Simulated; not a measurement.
## Compressing and expanding glassy Ba4.2Hf30.6O65.3 (216 atoms)

How stiff is glassy Ba4.2Hf30.6O65.3 (216 atoms)?

Method: Kohn-Sham DFT, PBE, PAW (set soft_2), plane waves.

### Step 1. Starting point

The cell holds 216 atoms: 9 Ba, 66 Hf and 141 O. Its edges and angles: a = 14.527 Å, b = 14.527 Å, c = 14.527 Å, α = 90.0°, β = 90.0°, γ = 90.0°. 216 atoms (9 Ba, 66 Zr, 141 O) placed at random at 5.15 g/cm³, melted at 4500 K for 20 ps at fixed volume with the Morse and Coulomb pair potential with partial charges (Pedone, Malavasi, Menziani, Cormack and Segre, J. Phys. Chem. B 110, 11780 (2006)). Quenched from 4500 K to 300 K at 20 K/ps and fixed volume, held 5 ps. Then Zr was replaced by Hf (the potential has no terms for the new elements, so the cell is a start for a DFT relaxation).

What the set-up can't give: The quench rate of 20 K/ps is many orders above laboratory rates, so the cell is likely richer in defects and strain than a real sample. The starting topology of bonds comes from the classical model, and needn't be the one that DFT or experiment would give. Only the Γ point is sampled. Spin–orbit coupling is left out, which matters for the levels of the heavy elements.

### Step 2. Single point at the start

The forces at the start show how far the geometry lies from a minimum of this functional.

Contents of input.yaml:

```yaml
crystal:
  lattice:
    - [14.5266, 0.0, 0.0]
    - [0.0, 14.5266, 0.0]
    - [0.0, 0.0, 14.5266]
  atoms:
    - { symbol: Ba, position: [0.13483, 0.27139, 0.16186] }
    - { symbol: Ba, position: [0.54912, 0.08069, 0.33975] }
    - { symbol: Ba, position: [0.16787, 0.77909, 0.19121] }
    - { symbol: Ba, position: [0.68171, 0.95261, 0.09319] }
    - { symbol: Ba, position: [0.71543, 0.05693, 0.87814] }
    - { symbol: Ba, position: [0.76918, 0.50561, 0.14156] }
    - { symbol: Ba, position: [0.40965, 0.65138, 0.09795] }
    - { symbol: Ba, position: [0.79814, 0.13963, 0.54307] }
    - { symbol: Ba, position: [0.02085, 0.77743, 0.73203] }
    - { symbol: Hf, position: [0.9318, 0.90234, 0.92215] }
    - { symbol: Hf, position: [0.78367, 0.28153, 0.76801] }
    - { symbol: Hf, position: [0.50515, 0.53224, 0.9058] }
    - { symbol: Hf, position: [0.30075, 0.44073, 0.02977] }
    - { symbol: Hf, position: [0.42936, 0.96362, 0.09477] }
    - { symbol: Hf, position: [0.57293, 0.55699, 0.33264] }
    - { symbol: Hf, position: [0.27026, 0.80712, 0.69028] }
    - { symbol: Hf, position: [0.05419, 0.69149, 0.00857] }
    - { symbol: Hf, position: [0.26391, 0.87332, 0.96833] }
    - { symbol: Hf, position: [0.1617, 0.39362, 0.46472] }
    - { symbol: Hf, position: [0.78926, 0.70197, 0.57514] }
    - { symbol: Hf, position: [0.89671, 0.23267, 0.00441] }
    - { symbol: Hf, position: [0.98166, 0.33072, 0.59229] }
    - { symbol: Hf, position: [0.27432, 0.21422, 0.38607] }
    - { symbol: Hf, position: [0.80442, 0.47893, 0.64266] }
    - { symbol: Hf, position: [0.03462, 0.46976, 0.02831] }
    - { symbol: Hf, position: [0.24629, 0.02671, 0.19468] }
    - { symbol: Hf, position: [0.73922, 0.72942, 0.34968] }
    - { symbol: Hf, position: [0.46399, 0.06067, 0.8948] }
    - { symbol: Hf, position: [0.47046, 0.69242, 0.5486] }
    - { symbol: Hf, position: [0.90643, 0.8986, 0.51957] }
    - { symbol: Hf, position: [0.02502, 0.18024, 0.37848] }
    - { symbol: Hf, position: [0.37909, 0.10272, 0.5641] }
    [... 178 atom lines left out ...]
    - { symbol: O, position: [0.99482, 0.00525, 0.83837] }
    - { symbol: O, position: [0.00457, 0.19219, 0.90818] }
    - { symbol: O, position: [0.55202, 0.62925, 0.64094] }
    - { symbol: O, position: [0.46856, 0.41584, 0.36573] }
    - { symbol: O, position: [0.8369, 0.89973, 0.81726] }
    - { symbol: O, position: [0.62408, 0.82492, 0.98102] }
kpoints:
  mp_grid: { grid: [1, 1, 1] }
hamiltonian:
  xc: pbe
scf:
  occupations: { method: fermi_dirac, width: 0.025 }
output:
  forces: true
```

Run with:

```
> dft run input.yaml --threads 16 --pin off --max-ram 31232MiB --backend cpu --events-out ev --progress --plain --runs-dir out
```

Numbers of over 12 decimals in the logs are rounded to 6 here.

Output:

```text
[...]
Pseudopotentials: kind: paw
Pseudopotential: Ba, paw, valence charge 10, recommended cutoff 420 eV (normal), Ba.paw
Pseudopotential: Hf, paw, valence charge 26, recommended cutoff 420 eV (normal), Hf.paw
Pseudopotential: O, paw, valence charge 6, recommended cutoff 420 eV (normal), O.paw
[... 5 lines on functional and potentials left out ...]
Crystal: 216 atoms, lattice volume = 3065.434 Å³
Basis set: ecut = 420 eV, 60005 PW (Γ), exchange–correlation on 200×200×200 points (8 copies of the dense FFT grid, shifted against one another)
Bands: 1542, of which v1, the nominal top of the filled ones, is band 1326 counted from 1 (1325 counted from 0)
Symmetry: 1 space group operations
Space group: P1 (ITA 1), of the structure as read, at distance tolerance 1.5e-4 Å
k-points: 1
[... 7 lines on functional and potentials left out ...]
Initial density: superposition of atomic densities (neutral atoms: chi_scale 0, normalization atom), corrected by the library's trained network
Initial wavefunctions: pseudopotential atomic-orbital guess
[...]
SCF iter   1: F=—  HF=-1171511.638293 eV  |F-HF|=—  |Δ(HF+E_count)|=         —  Δρ=3.83e-3  dr2=5.99e-1  ethr=1.77e-3  ⟨swp⟩=6.0  Hψ=5581  notcnv=0
preconditioner: auto → Resta (q_TF=auto, 2.663 Å⁻¹)  ε∞=5.0  [insulator: Δε(μ)=2.962 eV  Ē_g=16.901 eV  σ=0.025 eV  W_gap=1.00  n_scr=948 (ndim 8)  ℏωp=33.7 eV  f_vac=0.119  D(μ)=0.00/eV (n_scr^D=0)  ε∞_Penn≈5.0]
SCF iter   2: F=—  HF=-1171511.574625 eV  |F-HF|=—  |Δ(HF+E_count)|=   6.37e-2  Δρ=1.93e-3  dr2=1.27e-1  ethr=2.26e-5  ⟨swp⟩=2.0  Hψ=3060  notcnv=0  defer=211
SCF iter   3: F=—  HF=-1171511.569697 eV  |F-HF|=—  |Δ(HF+E_count)|=   4.93e-3  Δρ=8.56e-4  dr2=3.82e-2  ethr=4.78e-6  ⟨swp⟩=2.0  Hψ=2662  notcnv=0  defer=206
automatic band count: iteration 3 solves 1537 bands in place of 1542: the levels show a gap, and the empty bands left out lie too high to hold charge; the band table lists the bands solved (type scf.n_extra_bands for more)
SCF iter   4: F=—  HF=-1171511.568028 eV  |F-HF|=—  |Δ(HF+E_count)|=   1.67e-3  Δρ=2.74e-4  dr2=3.20e-3  ethr=1.44e-6  ⟨swp⟩=3.0  Hψ=2301  notcnv=0  defer=206
SCF iter   5: F=—  HF=-1171511.568630 eV  |F-HF|=—  |Δ(HF+E_count)|=   6.02e-4  Δρ=1.67e-4  dr2=9.37e-4  ethr=1.21e-7  ⟨swp⟩=2.0  Hψ=2654  notcnv=0  defer=206
[...]
SCF iter  11: F=—  HF=-1171511.558742 eV  |F-HF|=—  |Δ(HF+E_count)|=   1.62e-7  Δρ=1.55e-6  dr2=1.01e-7  ethr=2.81e-11  ⟨swp⟩=2.0  Hψ=2657  notcnv=0  defer=206
SCF iter  12: F=-1171511.558742 eV  HF=-1171511.558742 eV  |F-HF|=1.82e-8  |Δ(HF+E_count)|=   8.27e-8  Δρ=1.25e-6  dr2=4.46e-8  ethr=3.77e-12  ⟨swp⟩=4.0  Hψ=4726  notcnv=0
SCF 1 converged in 12 iterations: F = -1171511.558742 eV  dr2 = 4.46e-8
[...]
SCF converged after 12 iterations
Free energy (F): -1171511.558742 eV
Harris-Foulkes:  -1171511.558742 eV  (|F-HF|=1.82e-8)
Internal energy: -1171511.558742 eV  (E = F + TS)
E sigma→0 (E₀):  -1171511.558742 eV
Fermi energy:    12.953423 eV
--- Per-component energies (eV) ---
[...]
Σ components = -1171511.558742   (vs F -1171511.558742, Δ=0.00e0)
--- Forces (eV/Å), atoms counted from 1 ---
  atom   1  Ba     0.40515995    -0.29310370    -0.43030496
  atom   2  Ba    -0.18230967     0.40414803     0.57699426
  atom   3  Ba    -0.03365035     0.26695212     0.97376167
  atom   4  Ba    -0.49272731     0.44032799     0.06474255
[...]
atom 216  O     -0.76144797    -0.77493415    -0.46518524
  max |Σ_I F_I| component: 1.02e-4 eV/Å
```

Elapsed: 91 s, on 16 threads of Arm Neoverse V2, shared host; peak memory 9.9 GiB; 23 min of CPU time.

In the SCF lines HF is the Harris–Foulkes energy and dr2 the Hartree energy of the density residual, in eV; the loop may stop once dr2 is under the threshold and the program's other checks hold. Hψ counts applications of the Hamiltonian.

The r.m.s. force at the start is 0.67 eV/Å.

### Step 3. Cell and atoms relaxed

The cell is relaxed with the atoms, since the starting lattice needn't suit this functional.

Contents of input.yaml:

```yaml
crystal:
  lattice:
    - [14.5266, 0.0, 0.0]
    - [0.0, 14.5266, 0.0]
    - [0.0, 0.0, 14.5266]
  atoms:
    [... the 216 atom lines of step 2 ...]
kpoints:
  mp_grid: { grid: [1, 1, 1] }
hamiltonian:
  xc: pbe
scf:
  occupations: { method: fermi_dirac, width: 0.025 }
output:
  forces: true
relax:
  f_tol: 0.05
  max_steps: 150
  cell: {}
```

Output:

```text
[...]
Crystal: 216 atoms, lattice volume = 3065.434 Å³
Basis set: ecut = 420 eV, 60005 PW (Γ), exchange–correlation on 200×200×200 points (8 copies of the dense FFT grid, shifted against one another)
Bands: 1592, of which v1, the nominal top of the filled ones, is band 1326 counted from 1 (1325 counted from 0)
Symmetry: 1 space group operations
[...]
k-points: 1
[...]
SCF iter   1: F=—  HF=-1171511.636058 eV  |F-HF|=—  |Δ(HF+E_count)|=         —  Δρ=3.83e-3  dr2=5.98e-1  ethr=1.77e-3  ⟨swp⟩=6.0  Hψ=5874  notcnv=0
[...]
SCF iter  10: F=—  HF=-1171511.558741 eV  |F-HF|=—  |Δ(HF+E_count)|=   9.04e-7  Δρ=4.73e-6  dr2=7.00e-7  ethr=5.25e-11  ⟨swp⟩=2.0  Hψ=2646  notcnv=0  defer=261
SCF iter  11: F=-1171511.558742 eV  HF=-1171511.558742 eV  |F-HF|=4.38e-8  |Δ(HF+E_count)|=   1.63e-7  Δρ=1.49e-6  dr2=9.53e-8  ethr=3.77e-12  ⟨swp⟩=3.0  Hψ=6191  notcnv=0
SCF 1 converged in 11 iterations: F = -1171511.558742 eV  dr2 = 9.53e-8
[...]
relax step   1: F+E_penalty+E_count = -1171511.55874165 eV  Δ(F+E_penalty+E_count) = +0.000e0 eV  max|allowed force component| = 2.375e0 eV/Å  Δτ_max = 0.0000 Å  P = -5.350 GPa  Ω = 3065.434 Å³  (11 SCF iters, dr2 threshold 1.00e-7 eV, accepted)
[... from here on, the SCF cycles and remarks between the steps are left out ...]
relax step   2: F+E_penalty+E_count = -1171521.47742441 eV  Δ(F+E_penalty+E_count) = -9.919e0 eV  max|allowed force component| = 1.286e0 eV/Å  Δτ_max = 0.1950 Å  P = +1.855 GPa  Ω = 2919.709 Å³  energy of the carried Pulay correction = +5.628e-1 eV  (9 SCF iters, dr2 threshold 2.16e-5 eV, accepted)
relax step   3: F+E_penalty+E_count = -1171524.66521609 eV  Δ(F+E_penalty+E_count) = -3.188e0 eV  max|allowed force component| = 4.565e-1 eV/Å  Δτ_max = 0.2000 Å  P = +0.786 GPa  Ω = 2933.963 Å³  energy of the carried Pulay correction = +5.065e-1 eV  (9 SCF iters, dr2 threshold 2.16e-5 eV, accepted)
relax step   4: F+E_penalty+E_count = -1171525.23051152 eV  Δ(F+E_penalty+E_count) = -5.653e-1 eV  max|allowed force component| = 4.688e-1 eV/Å  Δτ_max = 0.1560 Å  P = -0.100 GPa  Ω = 2948.526 Å³  energy of the carried Pulay correction = +4.493e-1 eV  (8 SCF iters, dr2 threshold 1.30e-5 eV, accepted)
relax step   5: F+E_penalty+E_count = -1171525.56505222 eV  Δ(F+E_penalty+E_count) = -3.345e-1 eV  max|allowed force component| = 2.773e-1 eV/Å  Δτ_max = 0.2000 Å  P = +0.008 GPa  Ω = 2944.217 Å³  energy of the carried Pulay correction = +4.662e-1 eV  (8 SCF iters, dr2 threshold 1.37e-5 eV, accepted)
relax step   6: F+E_penalty+E_count = -1171525.65964796 eV  Δ(F+E_penalty+E_count) = -9.460e-2 eV  max|allowed force component| = 1.836e-1 eV/Å  Δτ_max = 0.2000 Å  P = -0.040 GPa  Ω = 2940.269 Å³  energy of the carried Pulay correction = +4.817e-1 eV  (9 SCF iters, dr2 threshold 4.81e-6 eV, accepted)
relax step   7: F+E_penalty+E_count = -1171525.71381512 eV  Δ(F+E_penalty+E_count) = -5.417e-2 eV  max|allowed force component| = 2.199e-1 eV/Å  Δτ_max = 0.2000 Å  P = +0.007 GPa  Ω = 2942.256 Å³  energy of the carried Pulay correction = +4.739e-1 eV  (9 SCF iters, dr2 threshold 2.11e-6 eV, accepted)
relax step   8: F+E_penalty+E_count = -1171525.75987711 eV  Δ(F+E_penalty+E_count) = -4.606e-2 eV  max|allowed force component| = 2.250e-1 eV/Å  Δτ_max = 0.2000 Å  P = -0.000 GPa  Ω = 2940.120 Å³  energy of the carried Pulay correction = +4.823e-1 eV  (9 SCF iters, dr2 threshold 3.02e-6 eV, accepted)
relax step   9: F+E_penalty+E_count = -1171525.79863863 eV  Δ(F+E_penalty+E_count) = -3.876e-2 eV  max|allowed force component| = 1.848e-1 eV/Å  Δτ_max = 0.0544 Å  P = -0.012 GPa  Ω = 2941.287 Å³  energy of the carried Pulay correction = +4.777e-1 eV  (7 SCF iters, dr2 threshold 3.17e-6 eV, accepted)
relax step  10: F+E_penalty+E_count = -1171525.92961726 eV  Δ(F+E_penalty+E_count) = -1.310e-1 eV  max|allowed force component| = 2.253e-1 eV/Å  Δτ_max = 0.2000 Å  P = -0.007 GPa  Ω = 2941.627 Å³  energy of the carried Pulay correction = +4.764e-1 eV  (9 SCF iters, dr2 threshold 2.13e-6 eV, accepted)
relax step  11: F+E_penalty+E_count = -1171526.07020655 eV  Δ(F+E_penalty+E_count) = -1.406e-1 eV  max|allowed force component| = 4.622e-1 eV/Å  Δτ_max = 0.1950 Å  P = -0.067 GPa  Ω = 2941.109 Å³  energy of the carried Pulay correction = +4.784e-1 eV  (9 SCF iters, dr2 threshold 3.17e-6 eV, accepted)
relax step  12: F+E_penalty+E_count = -1171526.32573074 eV  Δ(F+E_penalty+E_count) = -2.555e-1 eV  max|allowed force component| = 2.494e-1 eV/Å  Δτ_max = 0.2000 Å  P = -0.002 GPa  Ω = 2940.132 Å³  energy of the carried Pulay correction = +4.822e-1 eV  (7 SCF iters, dr2 threshold 1.34e-5 eV, accepted)
relax step  13: F+E_penalty+E_count = -1171526.52156707 eV  Δ(F+E_penalty+E_count) = -1.958e-1 eV  max|allowed force component| = 1.670e-1 eV/Å  Δτ_max = 0.2000 Å  P = +0.005 GPa  Ω = 2939.950 Å³  energy of the carried Pulay correction = +4.830e-1 eV  (9 SCF iters, dr2 threshold 3.89e-6 eV, accepted)
relax step  14: F+E_penalty+E_count = -1171526.53094066 eV  Δ(F+E_penalty+E_count) = -9.374e-3 eV  max|allowed force component| = 4.956e-1 eV/Å  Δτ_max = 0.1941 Å  P = +0.019 GPa  Ω = 2939.608 Å³  energy of the carried Pulay correction = +4.843e-1 eV  (9 SCF iters, dr2 threshold 1.74e-6 eV, accepted)
relax step  15: F+E_penalty+E_count = -1171526.66908895 eV  Δ(F+E_penalty+E_count) = -1.381e-1 eV  max|allowed force component| = 1.729e-1 eV/Å  Δτ_max = 0.2000 Å  P = +0.047 GPa  Ω = 2941.982 Å³  energy of the carried Pulay correction = +4.750e-1 eV  (7 SCF iters, dr2 threshold 1.53e-5 eV, accepted)
relax step  16: F+E_penalty+E_count = -1171526.71776790 eV  Δ(F+E_penalty+E_count) = -4.868e-2 eV  max|allowed force component| = 1.000e-1 eV/Å  Δτ_max = 0.2000 Å  P = -0.007 GPa  Ω = 2944.016 Å³  energy of the carried Pulay correction = +4.670e-1 eV  (8 SCF iters, dr2 threshold 1.87e-6 eV, accepted)
relax step  17: F+E_penalty+E_count = -1171526.70159628 eV  Δ(F+E_penalty+E_count) = +1.617e-2 eV  max|allowed force component| = 2.237e-1 eV/Å  Δτ_max = 0.1516 Å  P = -0.030 GPa  Ω = 2945.406 Å³  energy of the carried Pulay correction = +4.615e-1 eV  (9 SCF iters, dr2 threshold 6.26e-7 eV, rejected (line search))
relax step  18: F+E_penalty+E_count = -1171526.72505698 eV  Δ(F+E_penalty+E_count) = -7.289e-3 eV  max|allowed force component| = 1.097e-1 eV/Å  Δτ_max = 0.0758 Å  P = +0.003 GPa  Ω = 2944.230 Å³  energy of the carried Pulay correction = +4.662e-1 eV  (12 SCF iters, accepted)
relax step  19: F+E_penalty+E_count = -1171526.72904470 eV  Δ(F+E_penalty+E_count) = -3.988e-3 eV  max|allowed force component| = 7.517e-2 eV/Å  Δτ_max = 0.0238 Å  P = +0.001 GPa  Ω = 2943.987 Å³  energy of the carried Pulay correction = +4.671e-1 eV  (7 SCF iters, dr2 threshold 7.52e-7 eV, accepted)
relax step  20: F+E_penalty+E_count = -1171526.73233740 eV  Δ(F+E_penalty+E_count) = -3.293e-3 eV  max|allowed force component| = 2.607e-2 eV/Å  Δτ_max = 0.0140 Å  P = -0.001 GPa  Ω = 2944.266 Å³  energy of the carried Pulay correction = +4.660e-1 eV  (7 SCF iters, dr2 threshold 3.53e-7 eV, accepted)
relax step  21: F+E_penalty+E_count = -1171526.33627869 eV  Δ(F+E_penalty+E_count) = +3.961e-1 eV  max|allowed force component| = 2.582e-2 eV/Å  Δτ_max = 0.0000 Å  P = -0.235 GPa  Ω = 2944.266 Å³  stress off target by 2.78e-1 GPa  SCF on the basis re-selected at this cell (its energy is not comparable with the rows above)  (8 SCF iters)
relax step  22: F+E_penalty+E_count = -1171526.36450147 eV  Δ(F+E_penalty+E_count) = -2.822e-2 eV  max|allowed force component| = 3.016e-2 eV/Å  Δτ_max = 0.0109 Å  P = +0.072 GPa  Ω = 2937.991 Å³  energy of the carried Pulay correction = +2.485e-2 eV  (7 SCF iters, dr2 threshold 1.93e-7 eV, accepted)
relax step  23: F+E_penalty+E_count = -1171526.36187872 eV  Δ(F+E_penalty+E_count) = +2.623e-3 eV  max|allowed force component| = 7.789e-2 eV/Å  Δτ_max = 0.0459 Å  P = +0.045 GPa  Ω = 2937.788 Å³  energy of the carried Pulay correction = +2.558e-2 eV  (9 SCF iters, dr2 threshold 1.65e-8 eV, rejected (line search))
relax step  24: F+E_penalty+E_count = -1171526.36319382 eV  Δ(F+E_penalty+E_count) = +1.308e-3 eV  max|allowed force component| = 1.634e-2 eV/Å  Δτ_max = 0.0107 Å  P = +0.025 GPa  Ω = 2938.689 Å³  energy of the carried Pulay correction = +2.210e-2 eV  (10 SCF iters, accepted)
relax step  25: F+E_penalty+E_count = -1171526.34881593 eV  Δ(F+E_penalty+E_count) = +1.438e-2 eV  max|allowed force component| = 1.648e-2 eV/Å  Δτ_max = 0.0000 Å  P = +0.018 GPa  Ω = 2938.689 Å³  stress off target by 2.59e-2 GPa  SCF on the basis re-selected at this cell (its energy is not comparable with the rows above)  (5 SCF iters)
[...]
SCF converged after 5 iterations
Free energy (F): -1171526.348816 eV
[...]
Internal energy: -1171526.348816 eV  (E = F + TS)
E sigma→0 (E₀):  -1171526.348816 eV
Fermi energy:    13.526689 eV
[...]
Σ components = -1171526.348816   (vs F -1171526.348816, Δ=0.00e0)
--- Forces (eV/Å), atoms counted from 1 ---
  atom   1  Ba    -0.00460200    -0.00056275    -0.00086040
  atom   2  Ba    -0.00556596     0.00578645    -0.00552151
  atom   3  Ba     0.00045838     0.00055797    -0.00181443
  atom   4  Ba    -0.00241226    -0.00234004    -0.00161461
[...]
atom 216  O     -0.00021571    -0.00103366    -0.00246088
  max |Σ_I F_I| component: 1.37e-5 eV/Å
--- Stress (GPa, compression-positive) ---
        0.013205      -0.008039       0.004043
       -0.008039       0.018003       0.000751
        0.004043       0.000751       0.023473
  P = ⅓ Tr σ = 0.0182 GPa (0.182 kbar)
--- Relaxed structure (23 steps of the walk, 21 accepted, 2 SCFs on fresh bases) ---
  F+E_penalty+E_count = -1171526.34881593 eV   max|allowed force component| = 1.648e-2 eV/Å   (the final SCF, on the basis selected at the relaxed cell)
  cell:  # Å, volume = 2938.6886 Å³
    - [14.315033, -0.097265, 0.033593]
    - [-0.097265, 14.289725, -0.00362276]
    - [0.033593, -0.00362276, 14.366794]
  atoms:
    - { symbol: Ba, position: [0.155783, 0.269232, 0.170677] }
    - { symbol: Ba, position: [0.569019, 0.088805, 0.343725] }
    - { symbol: Ba, position: [0.182903, 0.791675, 0.212923] }
    - { symbol: Ba, position: [0.681163, 0.963749, 0.092199] }
[...]
- { symbol: O, position: [0.620596, 0.815169, 0.979096] }
```

The job ended after 35 min (16 threads; peak memory 10 GiB).

The relaxation converged after 23 steps, with a largest force component of 0.016 eV/Å.

(Continued in part 2 of 2.)

[Logs are printed without paths, hosts, clocks, repeated set-up lines and the standing remarks that a program may print on its own settings, such as how far it seeks lower states.]

[Hosts, paths, dates, database ids (printed as entryN), source tags and the programs' standing remarks are cut or masked in the printed files.]
